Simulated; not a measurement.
# Cost against accuracy in the optics of RaF2

Aim: to see which settings the spectrum of RaF2 depends on, and what each costs. The cell comes from an older database entry, whose edges can differ from later determinations, mostly by under a per cent.

Calculated with an electronic-structure code; DFT, PBE, plane-wave PAW, default files, scalar-relativistic, independent-particle optical response without local fields.

Most raw output is cut from this account.

The database entry behind the starting cell is an old determination (1936), so it need not match the best structure at ambient conditions.

### 1. The structure

The structure is cubic, space group Fm-3m (No. 225). Conventional cell: a = 6.368 Å, b = 6.368 Å, c = 6.368 Å, α = 90.00°, β = 90.00°, γ = 90.00°. Nearest to Ra lie 8 F at 2.76 Å. Nearest to F lie 4 Ra at 2.76 Å. Farther neighbours and most contacts between anions are not listed.

### 2. Spectrum

The spectrum is a sum over vertical transitions between filled and empty bands at the fixed density, so many empty bands are needed.

File input.yaml:

```yaml
crystal:
  lattice:
    - [0.0, 3.184, 3.184]
    - [3.184, 0.0, 3.184]
    - [3.184, 3.184, 0.0]
  atoms:
    - { symbol: Ra, position: [0.0, 0.0, 0.0] }
    - { symbol: F, position: [0.75, 0.75, 0.75] }
    - { symbol: F, position: [0.25, 0.25, 0.25] }
kpoints:
  mp_grid: { grid: [6, 6, 6] }
scf:
  occupations: { method: fixed }
hamiltonian:
  xc: pbe
  pseudopotentials: { kind: paw }
output:
  optics:
    e_range: [0, 20]
    de: 0.05
    sigma: 0.1
    nscf_kmesh: { grid: [8, 8, 8] }
    bands: { spectra_wanted_up_to: 20 }
```

Started as:

```bash
$ dft run input.yaml --threads 4 --pin off --max-ram 8192MiB --backend cpu --events-out ev --progress --plain --runs-dir out
```

It took 8.8 s on 4 threads of Intel Xeon Platinum 8488C (Sapphire Rapids), shared host; peak memory 0.94 GiB; 33 s of CPU time.

This step gave:

```
electronic dielectric constant ε∞, mean over x, y and z (by symmetry where fewer were run) : 2.601
absorption onset, first axis (α over 10⁴ cm⁻¹, or the direct gap if that lies higher)      : 6.234 eV
main peak of Im epsilon, first axis                                                        : 9.975 eV
least direct gap on the mesh                                                               : 6.234 eV
bands summed                                                                               : 47
spectra valid up to                                                                        : 30.61 eV
program's estimate of the k-sum error in Im epsilon                                        : 0.09 %
electrons in the f-sum                                                                     : 26.61
```

The Im ε, any direction has structure finer than the step of the table below, so its rows give means over 1 eV, whole bins alone (the curve runs from 0 to 20 eV). Peaks (eV: height): 9.9: 4.18, 10.7: 3.30, 13.3: 3.48, 14.3: 3.64, 16.5: 4.12, 17.1: 3.36, 19.1: 2.76.

Table of Im ε, any direction by photon energy; means over each step:

| photon energy (eV) | Im ε, any direction |
| --- | --- |
| 5 | 0 |
| 6 | 0.0544 |
| 7 | 0.472 |
| 8 | 0.928 |
| 9 | 1.14 |
| 10 | 3.17 |
| 11 | 2.73 |
| 12 | 1.17 |
| 13 | 2.63 |
| 14 | 3.18 |
| 15 | 1.47 |
| 16 | 2.95 |
| 17 | 2.95 |
| 18 | 1.01 |
| 19 | 2.35 |

### 3. Functional LDA

Another local or semilocal functional on the same cell shows how much of the result is the choice of functional.

This step: DFT, LDA, plane-wave PAW, default files, scalar-relativistic, independent-particle optical response without local fields.

Edit input.yaml of step 2 so:

```diff
@@ -14,3 +14,3 @@
 hamiltonian:
-  xc: pbe
+  xc: lda
   pseudopotentials: { kind: paw }
```

The job ended after 9.3 s (4 threads; peak memory 0.94 GiB; 34 s of CPU time).

This step gave:

| Property | Result |
| --- | --- |
| electronic dielectric constant ε∞, mean over x, y and z (by symmetry where fewer were run) | 2.669 |
| absorption onset, first axis (α over 10⁴ cm⁻¹, or the direct gap if that lies higher) | 5.895 eV |
| main peak of Im epsilon, first axis | 9.817 eV |
| least direct gap on the mesh | 5.895 eV |
| spectra valid up to | 30.34 eV |
| program's estimate of the k-sum error in Im epsilon | 0.08 % |
| electrons in the f-sum | 26.63 |

The Im ε has structure finer than the step of the table below, so its rows give means over 0.5 eV, whole bins alone (the curve runs from 0 to 20 eV). Peaks (eV: height): base run 9.95: 4.18, 10.70: 3.30, 13.35: 3.48, 14.30: 3.64, 16.50: 4.12, 17.15: 3.36, 19.05: 2.76; functional LDA 8.70: 1.67, 9.80: 4.18, 10.55: 3.35, 13.90: 3.91, 16.25: 4.11, 16.95: 3.30, 18.90: 2.71.

The runs together. The Im ε by photon energy; means over each step:

| photon energy (eV) | base run | functional LDA |
| --- | --- | --- |
| 5.5 | 0 | 1.2e-4 |
| 6.0 | 0.00896 | 0.178 |
| 6.5 | 0.273 | 0.452 |
| 7.0 | 0.470 | 0.619 |
| 7.5 | 0.676 | 0.954 |
| 8.0 | 1.01 | 1.04 |
| 8.5 | 0.785 | 0.925 |
| 9.0 | 1.10 | 1.23 |
| 9.5 | 2.11 | 2.73 |
| 10.0 | 3.68 | 3.54 |
| 10.5 | 2.96 | 3.05 |
| 11.0 | 2.75 | 2.63 |
| 11.5 | 1.77 | 1.27 |
| 12.0 | 0.838 | 1.12 |
| 12.5 | 1.99 | 2.12 |
| 13.0 | 2.51 | 3.00 |
| 13.5 | 3.21 | 3.68 |
| 14.0 | 3.08 | 3.72 |
| 14.5 | 3.05 | 1.96 |
| 15.0 | 1.31 | 1.05 |
| 15.5 | 1.07 | 2.19 |
| 16.0 | 3.18 | 3.61 |
| 16.5 | 3.78 | 3.17 |
| 17.0 | 2.90 | 2.77 |
| 17.5 | 1.82 | 1.04 |
| 18.0 | 0.674 | 0.888 |
| 18.5 | 1.91 | 2.34 |
| 19.0 | 2.61 | 2.24 |
| 19.5 | 1.73 | 1.71 |

ε∞ goes from 2.60 to 2.67, the least direct gap goes from 6.23 to 5.89 eV, the onset goes from 6.23 to 5.89 eV and the main peak goes from 9.97 to 9.82 eV, at about the same cost.

### 4. Functional r2SCAN

Against step 2, at the same geometry, the functional changes.

One rung up from the GGA: a meta-GGA.

This step: DFT, r2SCAN, plane-wave PAW, default files, scalar-relativistic, independent-particle optical response without local fields.

Edit input.yaml of step 3 so:

```diff
@@ -14,3 +14,3 @@
 hamiltonian:
-  xc: lda
+  xc: r2scan
   pseudopotentials: { kind: paw }
```

Total energies of two functionals don't compare.

Wall time 14 s (4 threads); peak memory 1.1 GiB.

This step gave:

| Quantity | Value |
| --- | --- |
| electronic dielectric constant ε∞, mean over x, y and z (by symmetry where fewer were run) | 2.452 |
| absorption onset, first axis (α over 10⁴ cm⁻¹, or the direct gap if that lies higher) | 6.825 eV |
| main peak of Im epsilon, first axis | 14.68 eV |
| least direct gap on the mesh | 6.825 eV |
| bands summed | 46 |
| spectra valid up to | 30.82 eV |
| program's estimate of the k-sum error in Im epsilon | 0.09 % |
| electrons in the f-sum | 27.08 |

The Im ε has structure finer than the step of the table below, so its rows give means over 0.5 eV, whole bins alone (the curve runs from 0 to 20 eV). Peaks (eV: height): base run 9.95: 4.18, 10.70: 3.30, 13.35: 3.48, 14.30: 3.64, 16.50: 4.12, 17.15: 3.36, 19.05: 2.76; functional r2SCAN 9.30: 1.44, 10.80: 3.86, 13.50: 2.20, 14.70: 4.13, 17.00: 3.94, 18.00: 3.00.

The runs together. Im ε against photon energy; means over each step:

| photon energy (eV) | base run | functional r2SCAN |
| --- | --- | --- |
| 5.5 | 0 | 0 |
| 6.0 | 0.00896 | 0 |
| 6.5 | 0.273 | 0.00103 |
| 7.0 | 0.470 | 0.193 |
| 7.5 | 0.676 | 0.408 |
| 8.0 | 1.01 | 0.645 |
| 8.5 | 0.785 | 0.949 |
| 9.0 | 1.10 | 0.778 |
| 9.5 | 2.11 | 0.769 |
| 10.0 | 3.68 | 0.815 |
| 10.5 | 2.96 | 2.43 |
| 11.0 | 2.75 | 3.36 |
| 11.5 | 1.77 | 2.79 |
| 12.0 | 0.838 | 2.31 |
| 12.5 | 1.99 | 0.907 |
| 13.0 | 2.51 | 0.969 |
| 13.5 | 3.21 | 1.92 |
| 14.0 | 3.08 | 2.73 |
| 14.5 | 3.05 | 3.70 |
| 15.0 | 1.31 | 3.22 |
| 15.5 | 1.07 | 1.52 |
| 16.0 | 3.18 | 0.930 |
| 16.5 | 3.78 | 2.01 |
| 17.0 | 2.90 | 3.59 |
| 17.5 | 1.82 | 3.32 |
| 18.0 | 0.674 | 2.66 |
| 18.5 | 1.91 | 1.19 |
| 19.0 | 2.61 | 0.591 |
| 19.5 | 1.73 | 2.08 |

ε∞ goes from 2.60 to 2.45, the least direct gap goes from 6.23 to 6.82 eV, the onset goes from 6.23 to 6.82 eV and the main peak, at 9.97 eV before, now lies at 14.7 eV, at 1.6 times the base run's time.

### 5. Static response with local fields, r2SCAN

Perturbation theory gives the static response with local fields and the functional's kernel, and it needs no empty bands.

This step: DFT, r2SCAN, plane-wave PAW, default files, scalar-relativistic, static field response by perturbation theory with local fields.

input.yaml, the sections that differ from step 4:

```yaml
dielectric: {}
# crystal, kpoints, scf, hamiltonian: as in step 4
# output: removed
```

Wall time 10 s (4 threads); peak memory 1.4 GiB.

This step gave:

```
electronic dielectric constant ε∞, mean over x, y and z (by symmetry where fewer were run) : 2.305
```

ε∞ with local fields:

```
2.31 0.00 0.00
0.00 2.31 0.00
0.00 0.00 2.31
```

Diagonal elements. Born, by row:

| atom | Z*xx (e) | Z*yy (e) | Z*zz (e) |
| --- | --- | --- | --- |
| Ra1 | 2.622 | 2.622 | 2.622 |
| F2 | -1.311 | -1.311 | -1.311 |
| F3 | -1.311 | -1.311 | -1.311 |

The ε∞ with local fields is isotropic, 2.31.

### 6. Spin-orbit coupling

Does spin-orbit coupling matter here? It needs spinor wave functions, so it costs several times more.

This step: DFT, PBE, plane-wave PAW, default files, with spin-orbit coupling, independent-particle optical response without local fields.

input.yaml, the sections that differ from step 5:

```yaml
hamiltonian:
  xc: pbe
  pseudopotentials: { kind: paw_fr }
magnetization:
  noncollinear: true
  spin_orbit: true
output:
  optics:
    e_range: [0, 20]
    de: 0.05
    sigma: 0.1
    nscf_kmesh: { grid: [8, 8, 8] }
    bands: { spectra_wanted_up_to: 20 }
# crystal, kpoints, scf: as in step 5
# dielectric: removed
```

Elapsed: 68 s, on 4 threads; peak memory 2.2 GiB; 4.4 min of CPU time.

Read-outs, printed or worked out from the files:

- electronic dielectric constant ε∞, mean over x, y and z (by symmetry where fewer were run): 2.610
- absorption onset, first axis (α over 10⁴ cm⁻¹, or the direct gap if that lies higher): 6.140 eV
- main peak of Im epsilon, first axis: 13.16 eV
- centre of weight of the strongest loss peak in the window: 16.62 eV
- least direct gap on the mesh: 6.130 eV
- bands summed: 92
- spectra valid up to: 29.32 eV
- program's estimate of the k-sum error in Im epsilon: 0.07 %
- electrons in the f-sum: 26.17

The Im ε has structure finer than the step of the table below, so its rows give means over 1 eV, whole bins alone (the curve runs from 0 to 20 eV). Peaks (eV: height): base run 9.9: 4.18, 10.7: 3.30, 13.3: 3.48, 14.3: 3.64, 16.5: 4.12, 17.1: 3.36, 19.1: 2.76; spin-orbit coupling 8.0: 1.13, 10.2: 3.68, 13.2: 5.08, 14.6: 3.22, 16.0: 2.92, 17.9: 1.99.

The runs together. Im ε against photon energy; means over each step:

| photon energy (eV) | base run | spin-orbit coupling |
| --- | --- | --- |
| 5 | 0 | 0 |
| 6 | 0.0544 | 0.0741 |
| 7 | 0.472 | 0.530 |
| 8 | 0.928 | 0.972 |
| 9 | 1.14 | 1.39 |
| 10 | 3.17 | 3.20 |
| 11 | 2.73 | 2.60 |
| 12 | 1.17 | 1.46 |
| 13 | 2.63 | 3.56 |
| 14 | 3.18 | 2.49 |
| 15 | 1.47 | 2.81 |
| 16 | 2.95 | 1.85 |
| 17 | 2.95 | 0.939 |
| 18 | 1.01 | 1.75 |
| 19 | 2.35 | 0.980 |

ε∞ goes from 2.60 to 2.61, the least direct gap goes from 6.23 to 6.13 eV, the onset goes from 6.23 to 6.14 eV and the main peak, at 9.97 eV before, now lies at 13.2 eV, at 7.8 times the base run's time.

### 7. Hybrid HSE06

A hybrid functional mixes in exact exchange, which opens the gap towards quasiparticle values at a higher cost.

This step: DFT, HSE06, plane-wave PAW, default files, scalar-relativistic, independent-particle optical response without local fields.

File input.yaml:

```yaml
crystal:
  lattice:
    - [0.0, 3.184, 3.184]
    - [3.184, 0.0, 3.184]
    - [3.184, 3.184, 0.0]
  atoms:
    - { symbol: Ra, position: [0.0, 0.0, 0.0] }
    - { symbol: F, position: [0.75, 0.75, 0.75] }
    - { symbol: F, position: [0.25, 0.25, 0.25] }
kpoints:
  mp_grid: { grid: [5, 5, 5] }
scf:
  occupations: { method: fixed }
  n_extra_bands: 14
hamiltonian:
  xc: hse06
  pseudopotentials: { kind: paw }
output:
  optics:
    e_range: [0, 12]
    de: 0.05
    sigma: 0.2
    nscf_kmesh: { grid: [6, 6, 6] }
    bands: scf
```

Elapsed: 20 min, on 4 threads; peak memory 6.3 GiB.

The run was cut off at the time limit after its SCF cycle had converged; no result of it is taken.

### 8. Cost and result

Missteps, static runs and runs along another axis are left out of this table.

Times are for 4 threads of Intel Xeon Platinum 8488C (Sapphire Rapids), shared host. The series side by side:

| no. | run | main peak of Im epsilon, first axis (eV) | electronic dielectric constant ε∞, mean over x, y and z (by symmetry where fewer were run) | absorption onset, first axis (α over 10⁴ cm⁻¹, or the direct gap if that lies higher) (eV) | least direct gap on the mesh (eV) | time | memory (GiB) |
| --- | --- | --- | --- | --- | --- | --- | --- |
| 1 | spectrum | 9.975 | 2.601 | 6.234 | 6.234 | 8.8 s | 0.94 |
| 2 | functional LDA | 9.817 | 2.669 | 5.895 | 5.895 | 9.3 s | 0.94 |
| 3 | functional r2SCAN | 14.68 | 2.452 | 6.825 | 6.825 | 14 s | 1.1 |
| 4 | spin-orbit coupling | 13.16 | 2.610 | 6.140 | 6.130 | 68 s | 2.2 |

### 9. What came out

```
electronic dielectric constant ε∞, mean over x, y and z (by symmetry where fewer were run) (independent particles)                     : 2.60
absorption onset, first axis (α over 10⁴ cm⁻¹, or the direct gap if that lies higher)                                                  : 6.23 eV
main peak of Im epsilon, first axis                                                                                                    : 9.97 eV
electronic dielectric constant ε∞, mean over x, y and z (by symmetry where fewer were run) (static response with local fields, r2SCAN) : 2.31
```

ε∞ moves most in “functional r2SCAN” (-6 %) and “functional LDA” (+3 %). It changes by under 1 % in “spin-orbit coupling”. Absorption passes 10⁴ cm⁻¹ from the direct gap on, 6.23 eV, in the ultraviolet, so the visible is passed. In the base spectrum excitons and phonon-assisted transitions are missing, and so are local fields; PBE gaps are as a rule too small, which pulls the onset down and ε∞ up. In the base run ε includes the program's bounded estimate of what the bands above those summed add. Spin-orbit coupling is left out of the base run although heavy atoms are present. Besides steps told in other documents, this task had 1 step that ran out of time; those not told in a step above aren't shown.

[Logs are printed without paths, hosts, clocks, repeated set-up lines and the standing remarks that a program may print on its own settings, such as how far it seeks lower states.]

[Hosts, paths, dates, database ids (printed as entryN), source tags and the programs' standing remarks are cut or masked in the printed files.]
